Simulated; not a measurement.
# Calculated records

```
! title: Lattice dynamics of Ca (Fm-3m, 1 atom in the cell)
! method: DFT PBEsol, scalar-relativistic, plane waves, PAW
! program: unnamed code
! settings of one run: cutoff 420 eV, 16×16×16 k-mesh, 4×4×4 q-mesh, Methfessel-Paxton occupations, smearing width 0.2 eV
! cost: 3 runs, 1.9 min in all on 4 threads of Arm Neoverse V2, shared host (the runs of this entry)
! notes: With no gap, or one that is small against the smearing, the frequencies hang on the k mesh and the smearing, most of all near Kohn anomalies. These are harmonic frequencies at zero temperature: anharmonic shifts, linewidths and thermal expansion are left out.
! space group after relaxation (within 0.01 Å): Fm-3m
! volume per atom: 40.6 Å³
! electronic character: no gap on this mesh
! lowest mode on the q mesh (acoustic modes at Γ apart): 53.1 cm⁻¹
! highest frequency on the path or at a solved wavevector: 171 cm⁻¹
! zero-point energy per atom: 21.3 meV
! heat capacity at 300 K: 24.3 J/(mol atoms K)
! vibrational entropy at 300 K: 41.5 J/(mol atoms K)
! Debye temperature (second moment): 221 K
! imaginary modes on the 4×4×4 q mesh: none
CELL_PARAMETERS angstrom
0.00000 2.72710 2.72710
2.72710 0.00000 2.72710
2.72710 2.72710 0.00000
ATOMIC_POSITIONS crystal
Ca 0.00000 0.00000 0.00000
```

[Logs are printed without paths, hosts, clocks, repeated set-up lines and the standing remarks that a program may print on its own settings, such as how far it seeks lower states.]

[Hosts, paths, dates, database ids (printed as entryN), source tags and the programs' standing remarks are cut or masked in the printed files.]
